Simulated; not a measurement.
# Grüneisen parameters and expansion of MoSe2 (P6_3/mmc)

Aim: how the vibrations of MoSe2 shift with volume, and the expansion that follows.

Program: an electronic-structure code. Level of theory: DFT LDA, scalar-relativistic, plane waves, PAW; PAW set soft_1. Results are calculated unless marked as measured.

The database entry behind the starting cell has ideal inner coordinates that were not refined, so it need not match the best structure at ambient conditions.

## 1. Set-up

The structure is hexagonal, space group P6_3/mmc (No. 194). The conventional cell has a = 3.288 Å, b = 3.288 Å, c = 12.900 Å, α = 90.00°, β = 90.00°, γ = 120.00°. Nearest to Mo lie 6 Se at 2.49 Å. Nearest to Se lie 3 Mo at 2.49 Å. Farther neighbours and most contacts between anions are not listed.

## 2. Probe on a coarse mesh

Before spending time, one coarse run tells the gap and the pressure of the starting cell.

input.yaml reads:

```yaml
crystal:
  lattice:
    - [3.288, 0.0, 0.0]
    - [-1.644, 2.8474915276, 0.0]
    - [0.0, 0.0, 12.9]
  atoms:
    - { symbol: Mo, position: [0.3333333333, 0.6666666667, 0.25] }
    - { symbol: Mo, position: [0.6666666667, 0.3333333333, 0.75] }
    - { symbol: Se, position: [0.3333333333, 0.6666666667, 0.625] }
    - { symbol: Se, position: [0.6666666667, 0.3333333333, 0.125] }
    - { symbol: Se, position: [0.3333333333, 0.6666666667, 0.875] }
    - { symbol: Se, position: [0.6666666667, 0.3333333333, 0.375] }
kpoints:
  mp_grid: { grid: [6, 6, 2] }
hamiltonian:
  xc: lda
  pseudopotentials: { kind: paw, paw: { folder: soft_1 }, xc_functional: pbe }
scf:
  occupations: { method: gaussian, width: 0.1 }
  lower_state_search: "off"
output:
  forces: true
  stress: true
  eigenvalues: true
```

On the command line:

```bash
dft run input.yaml --threads 18 --pin off --max-ram 92160MiB --backend cuda --events-out ev --progress --plain --runs-dir out
```

Numbers of over 12 decimals in the logs are rounded to 6 here.

The program printed:

```text
Engine: dft, aarch64-unknown-linux-gnu
Pseudopotentials: kind: paw
Pseudopotential: Mo, paw, valence charge 14, recommended cutoff 420 eV (normal), soft_1/Mo.paw
Pseudopotential: Se, paw, valence charge 16, recommended cutoff 420 eV (normal), soft_1/Se.paw
Functional definition: SPW92
  exchange = slater_x
  correlation = pw_c
device memory: the entry about to start is reckoned to put 14.4 GiB on a device that reports 182.5 GiB free
GPU FFT provider: cuFFT
GPU libraries: cuBLAS 13.8.1, cuFFT 12.4.0, cuSOLVER 12.3.2
GPU matrix products: emulated (plane waves: as basis.precision tells), large ones in fixed point in workspaces of 1.00 GiB
Crystal: 6 atoms, lattice volume = 120.777 Å³
Basis set: ecut = 420 eV, 2395 PW (Γ)
Bands: 56, of which v1, the nominal top of the filled ones, is band 46 counted from 1 (45 counted from 0)
Symmetry: 24 space group operations
Space group: P63/mmc (ITA 194), of the structure as read, at distance tolerance 4.9e-5 Å
k-points: 14 of 72
Non-local potential: Mo, projectors of the file, l = 0: 3, l = 1: 2, l = 2: 2, l = 3: 1
Non-local potential: Se, projectors of the file, l = 0: 2, l = 1: 2, l = 2: 3, l = 3: 1
PAW form: soft (Blöchl's): semilocal exchange-correlation on the pseudo side does not see the compensation charge
PAW frozen core: Mo, regenerated for the run's functional, and the local potential with it (the file was generated under x = pbe(κ = 0.804, μ = 0.219515), c = pbe(β = 0.066725))
PAW frozen core: Se, regenerated for the run's functional, and the local potential with it (the file was generated under x = pbe(κ = 0.804, μ = 0.219515), c = pbe(β = 0.066725))
PAW one-centre angular grid: Mo, 590 points (default); XC on 64 Gauss nodes
PAW one-centre angular grid: Se, 590 points (default); XC on 64 Gauss nodes
Initial density: superposition of atomic densities (chi_scale 0.1, normalization cell, long waves kept (reshape's long-wave potential 0.08 eV rms))
Initial wavefunctions: pseudopotential atomic-orbital guess
GPU buffer pool allocated for 51840 grid points (all kernels)
GPU transforms: local potential and band sums: pruned to the plane-wave sphere, on 24×24×90
Functional: x = slater, c = lda
SCF iter   1: F=—  HF=-31224.611541 eV  |F-HF|=—  |Δ(HF+E_count)|=         —  Δρ=4.31e-2  dr2=4.85e0  ethr=3.10e-3  ⟨swp⟩=6.5  Hψ=2798  notcnv=0
preconditioner: auto → Resta (q_TF=auto, 2.607 Å⁻¹)  ε∞=6.2  [insulator: Δε(μ)=0.442 eV  Ē_g=8.929 eV  σ=0.100 eV  W_gap=1.00  n_scr=40 (ndim 8)  ℏωp=20.3 eV  f_vac=0.026  D(μ)=0.01/eV (n_scr^D=0)  ε∞_Penn≈6.2]
SCF iter   2: F=—  HF=-31223.587689 eV  |F-HF|=—  |Δ(HF+E_count)|=    1.02e0  Δρ=2.52e-2  dr2=1.41e0  ethr=3.10e-3  ⟨swp⟩=2.0  Hψ=1082  notcnv=0  defer=30
SCF iter   3: F=—  HF=-31223.157556 eV  |F-HF|=—  |Δ(HF+E_count)|=   4.30e-1  Δρ=6.22e-3  dr2=1.17e-1  ethr=1.54e-3  ⟨swp⟩=2.7  Hψ=1082  notcnv=0  defer=3
automatic band count: iteration 3 solves 54 bands in place of 56: the levels show a gap, and the empty bands left out lie too high to hold charge; the band table lists the bands solved (type scf.n_extra_bands for more)
SCF iter   4: F=—  HF=-31223.143160 eV  |F-HF|=—  |Δ(HF+E_count)|=   1.44e-2  Δρ=3.10e-3  dr2=2.04e-2  ethr=1.27e-4  ⟨swp⟩=2.2  Hψ=1091  notcnv=0  defer=17
SCF iter   5: F=—  HF=-31223.140095 eV  |F-HF|=—  |Δ(HF+E_count)|=   3.07e-3  Δρ=8.91e-4  dr2=1.61e-3  ethr=2.22e-5  ⟨swp⟩=1.5  Hψ=859  notcnv=0  defer=17
SCF iter   6: F=—  HF=-31223.140037 eV  |F-HF|=—  |Δ(HF+E_count)|=   5.80e-5  Δρ=2.33e-4  dr2=1.00e-4  ethr=1.75e-6  ⟨swp⟩=2.0  Hψ=966  notcnv=0  defer=10
automatic band count: iteration 6 solves 53 bands in place of 54: the levels show a gap, and the empty bands left out lie too high to hold charge; the band table lists the bands solved (type scf.n_extra_bands for more)
SCF iter   7: F=—  HF=-31223.139958 eV  |F-HF|=—  |Δ(HF+E_count)|=   7.82e-5  Δρ=6.60e-5  dr2=4.73e-6  ethr=1.09e-7  ⟨swp⟩=2.3  Hψ=1270  notcnv=0  defer=10
SCF iter   8: F=—  HF=-31223.140183 eV  |F-HF|=—  |Δ(HF+E_count)|=   2.24e-4  Δρ=2.27e-5  dr2=5.61e-7  ethr=5.14e-9  ⟨swp⟩=2.0  Hψ=1335  notcnv=0  defer=10
SCF iter   9: F=-31223.140183 eV  HF=-31223.140183 eV  |F-HF|=2.79e-8  |Δ(HF+E_count)|=   1.79e-7  Δρ=6.57e-6  dr2=4.84e-8  ethr=1.09e-10  ⟨swp⟩=8.9  Hψ=3365  notcnv=0
SCF 1 converged in 9 iterations: F = -31223.140183 eV  dr2 = 4.84e-8
  greatest PAW one-centre occupation: 1.000 electrons in one spin orbital (limit 2), on the Se atom at site 5 (counted from 0), in its partial waves of l = 2
SCF converged after 9 iterations
Free energy (F): -31223.140183 eV
Harris-Foulkes:  -31223.140183 eV  (|F-HF|=2.79e-8)
Internal energy: -31223.140183 eV  (E = F + TS)
E sigma→0 (E₀):  -31223.140183 eV
Fermi energy:    12.350574 eV
--- Per-component energies (eV) ---
  E_band       = -1692.402406
  E_kinetic    = 1296.873340
  E_local      = -13057.022094  (includes V_loc(G=0)·N_el)
  E_nonlocal   = -1093.326317
  E_hartree    = 6535.288928
  E_xc         = -692.924625
  E_vxc        = -805.435945  (∫ρ·V_xc dr)
  E_paw        = -14383.476650  (= ΣΔE_a)
  E_vpaw       = -1104.065536  (= ΣTr[D̂ρ^β])
  E_aug_tail   = -0.001422  (compensation charges beyond the density's cutoff)
  E_ewald      = -9838.366413
  E_core_change = 9.815071  (= ΣΔE_core)
  E_smearing   = -0.000000  (= −TS)
  E_closure    = 0.000000  (closes the sum)
  Σ components = -31223.140183   (vs F -31223.140183, Δ=0.00e0)
--- Forces (eV/Å), atoms counted from 1 ---
  atom   1  Mo     0.00000000     0.00000000    -0.00000000
  atom   2  Mo     0.00000000    -0.00000000     0.00000000
  atom   3  Se     0.00000000     0.00000000    -0.58440481
  atom   4  Se     0.00000000    -0.00000000    -0.58440481
  atom   5  Se     0.00000000     0.00000000     0.58440481
  atom   6  Se    -0.00000000    -0.00000000     0.58440481
  max |Σ_I F_I| component: 1.11e-16 eV/Å
--- Stress (GPa, compression-positive) ---
       -1.155440       0.000000      -0.000000
        0.000000      -1.155440      -0.000000
       -0.000000      -0.000000       3.979893
  P = ⅓ Tr σ = 0.5563 GPa (5.563 kbar)
--- Band table (eV; the first three rows and the last of 14) ---
  k-point 0: bands = [... 42 lower, 10.1075, 10.8342, 11.0799, 11.9451, 14.3358, 14.3358, 14.3861, 14.3861, ... 3 higher]
  k-point 1: bands = [... 42 lower, 10.0880, 10.0880, 11.7505, 11.7505, 14.3529, 14.3529, 14.3529, 14.3529, ... 3 higher]
  k-point 2: bands = [... 42 lower, 10.1325, 10.8149, 11.1176, 11.2560, 13.4925, 13.7542, 14.0679, 14.1045, ... 3 higher]
  k-point 13: bands = [... 42 lower, 9.3465, 9.3465, 11.3387, 11.3387, 12.8132, 12.8132, 14.1059, 14.1059, ... 3 higher]
```

Run time: 2.2 s. Hardware: 1 × NVIDIA GB200 with 18 threads of Arm Neoverse V2, shared host; peak memory 1.1 GiB; 3 s of CPU time.

In the SCF lines HF is the Harris–Foulkes energy and dr2 the Hartree energy of the density residual, in eV; the loop may stop once dr2 is under the threshold and the program's other checks hold. Hψ counts applications of the Hamiltonian.

A gap read on the k-mesh alone can miss the band edges.

This step gave:

```yaml
pressure: 0.5563 GPa
gap_on_the_k_mesh: 0.8325 eV
volume_per_atom: 20.13 Å³/atom
```

Force by atom:

| atom | x (eV/Å) | y (eV/Å) | z (eV/Å) | size |
| --- | --- | --- | --- | --- |
| Mo1 | 0.000 | 0.000 | 0.000 | 0.000 |
| Mo2 | 0.000 | 0.000 | 0.000 | 0.000 |
| Se3 | 0.000 | 0.000 | -0.584 | 0.584 |
| Se4 | 0.000 | 0.000 | -0.584 | 0.584 |
| Se5 | 0.000 | 0.000 | 0.584 | 0.584 |
| Se6 | 0.000 | 0.000 | 0.584 | 0.584 |

The start is under 0.56 GPa at this level and looks like an insulator or semiconductor on this mesh.

## 3. Finding the static equilibrium

The vibrations must be taken about the equilibrium of this functional, not about the starting cell, so the structure is relaxed.

input.yaml: that of step 2 with these lines changed.

```diff
@@ -13,3 +13,3 @@
 kpoints:
-  mp_grid: { grid: [6, 6, 2] }
+  mp_grid: { grid: [9, 9, 2] }
 hamiltonian:
@@ -18,3 +18,3 @@
 scf:
-  occupations: { method: gaussian, width: 0.1 }
+  occupations: { method: gaussian, width: 0.02 }
   lower_state_search: "off"
@@ -24 +24,6 @@
   eigenvalues: true
+relax:
+  adjacent_minimum: "off"
+  f_tol: 0.005
+  max_steps: 80
+  cell: { stress_tol: 0.05 }
```

The program printed:

```text
[...]
Crystal: 6 atoms, lattice volume = 120.777 Å³
Basis set: ecut = 420 eV, 2395 PW (Γ)
Bands: 56, of which v1, the nominal top of the filled ones, is band 46 counted from 1 (45 counted from 0)
Symmetry: 24 space group operations
[...]
k-points: 24 of 162
[...]
SCF iter   1: F=—  HF=-31224.614088 eV  |F-HF|=—  |Δ(HF+E_count)|=         —  Δρ=4.31e-2  dr2=4.87e0  ethr=3.10e-3  ⟨swp⟩=7.2  Hψ=5007  notcnv=0
[...]
SCF iter   2: F=—  HF=-31223.588250 eV  |F-HF|=—  |Δ(HF+E_count)|=    1.03e0  Δρ=2.52e-2  dr2=1.41e0  ethr=3.10e-3  ⟨swp⟩=2.0  Hψ=1888  notcnv=0  defer=48
[...]
SCF iter   9: F=-31223.140674 eV  HF=-31223.140674 eV  |F-HF|=2.91e-8  |Δ(HF+E_count)|=   4.21e-7  Δρ=7.21e-6  dr2=5.87e-8  ethr=1.09e-10  ⟨swp⟩=9.8  Hψ=6631  notcnv=0
SCF 1 converged in 9 iterations: F = -31223.140674 eV  dr2 = 5.87e-8
[...]
relax step   1: F+E_penalty+E_count = -31223.14067399 eV  Δ(F+E_penalty+E_count) = +0.000e0 eV  max|allowed force component| = 5.783e-1 eV/Å  Δτ_max = 0.0000 Å  P = +0.561 GPa  Ω = 120.777 Å³  (9 SCF iters, dr2 threshold 1.00e-7 eV, accepted)
[...]
Crystal: 6 atoms, lattice volume = 106.850 Å³
Basis set: ecut = 420 eV, 2059 PW (Γ)
[...]
iter 1 solved again at ethr=9.31e-4 eV; its pass at ethr=3.10e-3 eV (dr2=8.57e-1 eV) is discarded
[...]
SCF iter   2: F=—  HF=-31222.862697 eV  |F-HF|=—  |Δ(HF+E_count)|=   1.26e-1  Δρ=8.37e-3  dr2=2.14e-1  ethr=9.31e-4  ⟨swp⟩=2.0  Hψ=1593  notcnv=0
[...]
SCF iter   7: F=-31222.822388 eV  HF=-31222.822387 eV  |F-HF|=1.17e-7  |Δ(HF+E_count)|=   4.53e-7  Δρ=1.95e-5  dr2=2.26e-7  ethr=6.52e-10  ⟨swp⟩=8.1  Hψ=5757  notcnv=0
SCF 2 converged in 7 iterations: F = -31222.822388 eV  dr2 = 2.26e-7
[...]
relax step   2: F+E_penalty+E_count = -31222.82238759 eV  Δ(F+E_penalty+E_count) = +3.183e-1 eV  max|allowed force component| = 9.923e-1 eV/Å  Δτ_max = 0.1833 Å  P = +2.830 GPa  Ω = 106.850 Å³  energy of the carried Pulay correction = +2.211e-3 eV  (7 SCF iters, dr2 threshold 6.00e-7 eV, rejected (line search))
[...]
relax step   3: F+E_penalty+E_count = -31223.19909796 eV  Δ(F+E_penalty+E_count) = -5.842e-2 eV  max|allowed force component| = 2.097e-1 eV/Å  Δτ_max = 0.0647 Å  P = -1.878 GPa  Ω = 118.054 Å³  energy of the carried Pulay correction = +4.118e-4 eV  (11 SCF iters, accepted)
[...]
relax step   4: F+E_penalty+E_count = -31223.20852657 eV  Δ(F+E_penalty+E_count) = -9.429e-3 eV  max|allowed force component| = 1.348e-2 eV/Å  Δτ_max = 0.0003 Å  P = +0.263 GPa  Ω = 116.238 Å³  energy of the carried Pulay correction = +6.918e-4 eV  (6 SCF iters, dr2 threshold 6.00e-7 eV, accepted)
[...]
relax step   5: F+E_penalty+E_count = -31223.20882562 eV  Δ(F+E_penalty+E_count) = -2.991e-4 eV  max|allowed force component| = 7.257e-4 eV/Å  Δτ_max = 0.0014 Å  P = -0.004 GPa  Ω = 116.398 Å³  energy of the carried Pulay correction = +6.670e-4 eV  (5 SCF iters, dr2 threshold 3.04e-7 eV, accepted)
[...]
relax step   6: F+E_penalty+E_count = -31223.20816719 eV  Δ(F+E_penalty+E_count) = +6.584e-4 eV  max|allowed force component| = 5.320e-4 eV/Å  Δτ_max = 0.0000 Å  P = -0.004 GPa  Ω = 116.398 Å³  stress off target by 1.07e-2 GPa  SCF on the basis re-selected at this cell (its energy is not comparable with the rows above)  (6 SCF iters)
[...]
SCF converged after 6 iterations
Free energy (F): -31223.208167 eV
[...]
Internal energy: -31223.208167 eV  (E = F + TS)
E sigma→0 (E₀):  -31223.208167 eV
Fermi energy:    12.914074 eV
[...]
--- Forces (eV/Å), atoms counted from 1 ---
  atom   1  Mo    -0.00000000     0.00000000    -0.00000000
  atom   2  Mo     0.00000000    -0.00000000     0.00000000
  atom   3  Se     0.00000000     0.00000000     0.00053197
  atom   4  Se    -0.00000000    -0.00000000     0.00053197
  atom   5  Se     0.00000000     0.00000000    -0.00053197
  atom   6  Se    -0.00000000    -0.00000000    -0.00053197
  max |Σ_I F_I| component: 6.94e-18 eV/Å
--- Stress (GPa, compression-positive) ---
       -0.010741       0.000000      -0.000000
        0.000000      -0.010741       0.000000
       -0.000000       0.000000       0.008220
  P = ⅓ Tr σ = -0.0044 GPa (-0.044 kbar)
--- Band table (eV; the first three rows and the last of 24) ---
  k-point 0: bands = [... 42 lower, 10.9705, 11.2307, 11.7498, 12.4944, 15.0485, 15.0485, 15.1274, 15.1274, ... 6 higher]
  k-point 1: bands = [... 42 lower, 10.9433, 10.9433, 12.3115, 12.3115, 15.0674, 15.0674, 15.0674, 15.0674, ... 6 higher]
  k-point 2: bands = [... 42 lower, 10.9404, 11.2781, 11.9261, 12.1860, 14.6328, 14.6726, 14.7717, 14.8832, ... 6 higher]
  k-point 23: bands = [... 42 lower, 9.8410, 9.8410, 12.0240, 12.0240, 13.6927, 13.6927, 14.5538, 14.5538, ... 6 higher]
--- Relaxed structure (5 steps of the walk, 4 accepted, 1 SCFs on fresh bases) ---
  F+E_penalty+E_count = -31223.20816719 eV   max|allowed force component| = 5.320e-4 eV/Å   (the final SCF, on the basis selected at the relaxed cell)
  cell:  # Å, volume = 116.3980 Å³
    - [3.248272, 0, 0]
    - [-1.624136, 2.813086, 0]
    - [0, 0, 12.738259]
  atoms:
    - { symbol: Mo, position: [0.333333, 0.666667, 0.25] }
    - { symbol: Mo, position: [0.666667, 0.333333, 0.75] }
    - { symbol: Se, position: [0.333333, 0.666667, 0.619899] }
    - { symbol: Se, position: [0.666667, 0.333333, 0.119899] }
    - { symbol: Se, position: [0.333333, 0.666667, 0.880101] }
    - { symbol: Se, position: [0.666667, 0.333333, 0.380101] }
```

It took 4.5 s on 1 × NVIDIA GB200 with 18 threads; peak memory 1.2 GiB.

Relaxation path:

| step | energy less that of the first step (eV) | largest force component (eV/Å) | pressure (GPa) | volume (Å³) |
| --- | --- | --- | --- | --- |
| 1 | 0.0000 | 0.5783 | 0.56 | 120.78 |
| 2 | 0.3183 | 0.9923 | 2.83 | 106.85 |
| 3 | -0.0584 | 0.2097 | -1.88 | 118.05 |
| 4 | -0.0679 | 0.0135 | 0.26 | 116.24 |
| 5 | -0.0682 | 0.0007 | 0.00 | 116.40 |
| 6 | -0.0675 | 0.0005 | 0.00 | 116.40 |

The log counts 1 steps on a newly chosen plane-wave basis, not all of them marked here; energy and pressure can jump at such steps. Relaxation step 2 was tried and not accepted.

Forces are held to the 24 operations that the run works with; a distortion that breaks them can't arise in this run.

| conventional cell, symmetrised | before | after | change |
| --- | --- | --- | --- |
| a (Å) | 3.288 | 3.248 | -1.2 % |
| b (Å) | 3.288 | 3.248 | -1.2 % |
| c (Å) | 12.900 | 12.738 | -1.3 % |
| volume (Å³/atom) | 20.13 | 19.40 | -3.6 % |

The atoms that moved most (Å, as changes of fractional coordinates times the final cell):

| atom | dx | dy | dz | length |
| --- | --- | --- | --- | --- |
| Se5 | 0.000 | 0.000 | 0.065 | 0.065 |
| Se4 | 0.000 | 0.000 | -0.065 | 0.065 |
| Se6 | 0.000 | 0.000 | 0.065 | 0.065 |
| Se3 | 0.000 | 0.000 | -0.065 | 0.065 |

Final coordinates:

```xyz
6
Lattice="3.2483 0.0000 0.0000 -1.6241 2.8131 0.0000 0.0000 0.0000 12.7383" Properties=species:S:1:pos:R:3 pbc="T T T"
Mo    0.0000    1.8754    3.1846
Mo    1.6241    0.9377    9.5537
Se    0.0000    1.8754    7.8964
Se    1.6241    0.9377    1.5273
Se    0.0000    1.8754   11.2110
Se    1.6241    0.9377    4.8418
```

Numbers from this step:

```
pressure          : -0.004421 GPa
gap on the k-mesh : 0.8406 eV
volume per atom   : 19.40 Å³/atom
```

The relaxation ends with a largest force component of 5.3e-4 eV/Å and a pressure of 0.00 GPa.

## 4. Tight relaxation

The relaxation is repeated with tighter thresholds on force and stress, since phonons are sensitive to what is left; a change of mesh or smearing in the input moves the cell too.

input.yaml, the sections that differ from step 3:

```yaml
crystal:
  lattice:
    - [3.2482724032, 0.0, 0.0]
    - [-1.6241362016, 2.8130864196, 0.0]
    - [0.0, 0.0, 12.7382594589]
  atoms:
    - { symbol: Mo, position: [0.3333333333, 0.6666666667, 0.25] }
    - { symbol: Mo, position: [0.6666666667, 0.3333333333, 0.75] }
    - { symbol: Se, position: [0.3333333333, 0.6666666667, 0.6198993223] }
    - { symbol: Se, position: [0.6666666667, 0.3333333333, 0.1198993223] }
    - { symbol: Se, position: [0.3333333333, 0.6666666667, 0.8801006777] }
    - { symbol: Se, position: [0.6666666667, 0.3333333333, 0.3801006777] }
scf:
  occupations: { method: fixed }
  lower_state_search: "off"
relax:
  adjacent_minimum: "off"
  f_tol: 0.001
  max_steps: 60
  cell: { stress_tol: 0.01 }
# kpoints, hamiltonian, output: as in step 3
```

The program printed:

```text
[...]
Crystal: 6 atoms, lattice volume = 116.398 Å³
Basis set: ecut = 420 eV, 2299 PW (Γ)
Bands: 56, of which v1, the nominal top of the filled ones, is band 46 counted from 1 (45 counted from 0)
Symmetry: 24 space group operations
[...]
k-points: 24 of 162
[...]
cell:  # Å, volume = 116.4256 Å³
    - [3.248158, 0.0, 0.0]
    - [-1.624079, 2.812987, 0.0]
    - [0.0, 0.0, 12.742179]
  atoms:
    - { symbol: Mo, position: [0.333333, 0.666667, 0.25] }
    - { symbol: Mo, position: [0.666667, 0.333333, 0.750000] }
    - { symbol: Se, position: [0.333333, 0.666667, 0.619937] }
    - { symbol: Se, position: [0.666667, 0.333333, 0.119937] }
    - { symbol: Se, position: [0.333333, 0.666667, 0.880063] }
    - { symbol: Se, position: [0.666667, 0.333333, 0.380063] }
[key lines of the parts left out:]
SCF converged after 6 iterations
Free energy (F): -31223.208169 eV
Fermi energy:    12.488546 eV
P = ⅓ Tr σ = -0.0021 GPa (-0.021 kbar)
```

Run time: 3.2 s. Hardware: 1 × NVIDIA GB200 with 18 threads; peak memory 1.2 GiB.

Little changed from the start: no atom moved by 0.005 Å and no cell edge by 0.1 %.

Numbers from this step:

- pressure: -0.002131 GPa
- gap on the k-mesh: 0.8423 eV

The residual pressure is -0.0021 GPa, small enough for phonons.

[end of part 1 of 4]

[Logs are printed without paths, hosts, clocks, repeated set-up lines and the standing remarks that a program may print on its own settings, such as how far it seeks lower states.]

[Hosts, paths, dates, database ids (printed as entryN), source tags and the programs' standing remarks are cut or masked in the printed files.]

[A step with changed settings may run another functional than the one named; its input shows which.]

[Of the runs on displaced cells, only some may be shown.]
